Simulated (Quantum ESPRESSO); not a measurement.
# Angle-resolved view of the (100) face of fcc Ca (6-atom slab), part 6 of 6

Wanted: the bands by layer, the work function or ionisation potential, and valence spectra of the (100) face of fcc Ca (6-atom slab).

Quantum ESPRESSO 7.5; DFT, PBEsol, plane waves, ultrasoft GBRV pseudopotentials, scalar-relativistic.

So far, work function, upper face (eV): step 5 (planar potential and vacuum level) 2.79.

### Step 7. Bands by layer (continued)

A(k,E), middle over k along the path and E. Zero: Fermi level.

Values in eV⁻¹, 12 rows by 16 columns, each cell a mean:
```
0.14 0.28 0.60 0.78 0.74 0.66 0.52 0.58 0.49 0.27 0.48 0.63 0.77 0.74 0.66 0.52
1.26 1.23 0.95 0.64 0.62 0.65 0.55 0.54 0.88 1.14 0.84 0.78 0.64 0.62 0.65 0.55
1.07 0.74 0.36 0.24 0.23 0.42 0.56 0.58 0.70 0.78 0.67 0.49 0.24 0.23 0.42 0.56
0.49 0.34 0.25 0.22 0.21 0.26 0.41 0.43 0.39 0.46 0.58 0.26 0.22 0.21 0.26 0.41
0.08 0.29 0.18 0.18 0.19 0.15 0.45 0.55 0.34 0.29 0.31 0.19 0.18 0.19 0.15 0.45
0.03 0.12 0.26 0.17 0.15 0.25 0.19 0.11 0.16 0.06 0.10 0.27 0.18 0.15 0.25 0.19
0.01 0.02 0.19 0.25 0.26 0.23 0.04 0.03 0.03 0.02 0.02 0.17 0.25 0.26 0.23 0.04
0.01 0.01 0.04 0.20 0.23 0.07 0.01 0.01 0.01 0.01 0.01 0.03 0.19 0.23 0.07 0.01
0.01 0.01 0.01 0.03 0.03 0.01 0.01 0.01 0.01 0.01 0.01 0.01 0.02 0.03 0.01 0.01
0.00 0.01 0.01 0.01 0.01 0.01 0.01 0.01 0.01 0.01 0.01 0.01 0.01 0.01 0.01 0.01
0.00 0.00 0.00 0.01 0.01 0.01 0.00 0.00 0.00 0.00 0.00 0.00 0.01 0.01 0.01 0.00
0.00 0.00 0.00 0.00 0.00 0.00 0.00 0.00 0.00 0.00 0.00 0.00 0.00 0.00 0.00 0.00
```
Columns: k along the path (Å⁻¹) from 0 to 4.49 (not evenly spaced); rows upwards: E (eV) from -7.7 to 2.24.

Peaks of A(k,E) at the labelled points: for each region the eleven nearest the zero at most, each over 6 % of that point's highest, and the highest may be left out; weight and spread sum the levels within three half widths or 0.3 eV, so near peaks share levels. Peaks of the spectral function, the first 40 of 94 rows:

```csv
point,weight on,E (eV),A (1/eV),weight near the peak,rms spread of levels (eV)
"(½,0)",total,-0.18,6.482,6,0.226
"(½,0)",total,0.58,13.87,12,0.206
"(½,0)",total,1.88,7.054,5,0.215
"(½,0)",top,0.5,2.098,1.621,0.176
"(½,0)",top,1.88,3.219,2.271,0.187
"(½,0)",middle,-0.4,0.856,0.83,0.269
"(½,0)",middle,0.18,1.046,1.754,0.428
"(½,0)",middle,0.72,2.52,2.247,0.232
Γ,total,-3.9,2.199,2,0.163
Γ,total,-3.62,2.287,2,0.163
Γ,total,-3,2.006,2,0.305
Γ,total,-2.24,1.937,1,0
Γ,total,-1.38,1.979,1,0
Γ,total,-0.7,2.034,1,0
Γ,total,0.56,6.879,5,0.166
Γ,total,1.38,4.614,4,0.349
Γ,top,-3.6,0.402,0.269,0.146
Γ,top,-3,0.484,0.45,0.302
Γ,top,-2.24,0.459,0.243,0
Γ,top,-1.4,0.396,0.201,0
Γ,top,-0.7,0.296,0.12,0
Γ,top,0.56,2.068,1.484,0.152
Γ,top,1.38,0.723,0.664,0.38
Γ,middle,-3.92,0.42,0.259,0.076
Γ,middle,-2.98,0.438,0.252,0
Γ,middle,-2.24,0.161,0.065,0
Γ,middle,-1.38,0.304,0.16,0
Γ,middle,-0.7,0.33,0.174,0
Γ,middle,0.56,0.457,0.451,0.216
Γ,middle,0.98,0.617,0.848,0.347
Γ,middle,1.38,0.821,0.83,0.351
"(0,½)",total,-1.36,5.912,6,0.22
"(0,½)",total,-1.02,4.821,6,0.22
"(0,½)",total,0,4.464,4,0.198
"(0,½)",total,0.36,4.807,6,0.343
"(0,½)",total,0.8,4.689,6,0.394
"(0,½)",total,1.34,4.74,6,0.453
"(0,½)",total,2,9.716,7,0.099
"(0,½)",top,-1.28,0.878,0.947,0.208
"(0,½)",top,-1,1.013,0.947,0.208
```

States with weight above 0.08 nearest the zero at (½,0) of the zone, within the window kept, -3.9 to 2.3 eV (levels that the program groups as degenerate share a row):

```csv
E (eV),"weight, total","weight, top","weight, middle"
-0.41,2.00,0.16,0.42
-0.18,2.00,0.41,0.04
0.14,2.00,0.47,0.37
0.51,4.00,1.09,0.01
0.61,2.00,0.01,0.78
0.66,2.00,0.04,0.13
0.81,2.00,0.02,0.95
1.88,4.00,1.95,0.00
```

States with weight above 0.08 nearest the zero at Γ of the zone, within the window kept, -3.9 to 2.3 eV (levels that the program groups as degenerate share a row):

```csv
E (eV),"weight, total","weight, top","weight, middle"
-1.39,1.00,0.20,0.16
-0.71,1.00,0.12,0.17
0.52,1.00,0.15,0.15
0.53,1.00,0.41,0.02
0.56,1.00,0.41,0.02
0.62,1.00,0.27,0.02
0.96,1.00,0.23,0.25
1.39,2.00,0.26,0.40
1.95,1.00,0.17,0.18
2.00,1.00,0.11,0.10
```

States with weight above 0.08 nearest the zero at (0,½) of the zone, within the window kept, -3.9 to 2.3 eV (levels that the program groups as degenerate share a row):

```csv
E (eV),"weight, total","weight, top","weight, middle"
-1.51,2.00,0.15,0.44
-1.31,2.00,0.32,0.11
-0.97,2.00,0.48,0.37
-0.03,2.00,0.45,0.21
0.37,2.00,0.47,0.38
0.81,2.00,0.52,0.22
1.33,2.00,0.40,0.29
1.92,2.00,0.74,0.06
1.98,2.00,0.46,0.15
2.10,2.00,0.45,0.22
```

States with weight above 0.08 nearest the zero at (½,½) of the zone, within the window kept, -3.9 to 2.3 eV (levels that the program groups as degenerate share a row):

```csv
E (eV),"weight, total","weight, top","weight, middle"
-1.51,2.00,0.15,0.44
-1.31,2.00,0.32,0.11
-0.97,2.00,0.48,0.37
-0.03,2.00,0.45,0.21
0.37,2.00,0.47,0.38
0.81,2.00,0.52,0.22
1.33,2.00,0.40,0.29
1.92,2.00,0.74,0.06
1.98,2.00,0.46,0.15
2.10,2.00,0.45,0.22
```

### Step 8. Summary of results

```
work function          : 2.79 eV
states held at the top : 0.53 eV at Γ (42 % on each face); 0.56 eV at Γ (41 % on each face); 1.88 eV at (½,0) (49 % on each face); 1.92 eV at (0,½) (37 % on each face)
```

What this shows: The Fermi level of the (100) face of fcc Ca (6-atom slab) lies 2.79 eV below the vacuum. 4 levels of weight over 0.3 between −3.0 and 2.3 eV at the labelled points keep to the outer layers (over 36 % in the top region, under 6 % in the middle), as surface states do (in so thin a slab a quantum-well level with a node in the middle can look the same); of these the nearest to the zero is at 0.53 eV (Γ), an empty state that only inverse or two-photon photoemission would see. At 21.2 eV the valence spectrum has its highest listed peak within 10.8 eV at 0.1 eV (Ca 3d). At 1486.7 eV the valence spectrum has its highest listed peaks within 13 eV at 0.9 eV (Ca 4s), 1.3 eV (Ca 4s) and 1.8 eV (Ca 4s), and the deeper Ca 3p line at 22.9 eV is higher still (without the spin–orbit splitting that a measurement shows). The shell named is the one with most of the intensity, cross sections included, not always the one with most states there. In the main run, from 1486.7 eV towards hard X-rays the Ca 4s share grows by 10 points, as its cross section falls more slowly with photon energy than those of the shells it gains on. Small or evenly spaced maxima in the DOS and spectra can be ripples of the k-mesh or the slab's few quantum-well levels. The slab's own atoms span 13.3 Å, so bulk bands appear as a few quantum-well levels, and states of the two faces can mix.

Measured cost of this study's runs, whether or not they are used above (PBEsol, Ca, cutoff 544.2 eV), on shared hosts:

| program | run | atoms | k-mesh | hardware | wall time |
| --- | --- | --- | --- | --- | --- |
| Quantum ESPRESSO's pw.x | SCF | 1 | 8×8×8 | 4 MPI ranks of Arm Neoverse V1 | 2.2 s |
| Quantum ESPRESSO's pw.x | relaxation of atoms | 6 | 10×10×1 | 4 MPI ranks of Arm Neoverse V1 | 29 min |
| Quantum ESPRESSO's pw.x | SCF | 6 | 14×14×1 | 4 MPI ranks of Arm Neoverse V1 | 4 min |
| Quantum ESPRESSO's pp.x and average.x | post-processing | 6 | 14×14×1 | 1 thread of Arm Neoverse V1 | 2.3 s |
| Quantum ESPRESSO's projwfc.x | projections | 6 | 14×14×1 | 4 MPI ranks of Arm Neoverse V1 | 2.7 s |
| Quantum ESPRESSO's pw.x | bands at fixed density | 6 | – | 4 MPI ranks of Arm Neoverse V1 | 2.9 min |

Each time is that of one step. Some steps read the files of earlier runs, which need not all be listed here.

[Logs are printed without paths, hosts, clocks, repeated set-up lines and the standing remarks that a program may print on its own settings, such as how far it seeks lower states.]

[Hosts, paths, dates, database ids (printed as entryN), source tags and the programs' standing remarks are cut or masked in the printed files.]

[Maps of the electrostatic potential energy from the unnamed code leave out the sawtooth potential of an applied field or a dipole correction, so their vacuum need not be flat; work functions include it.]
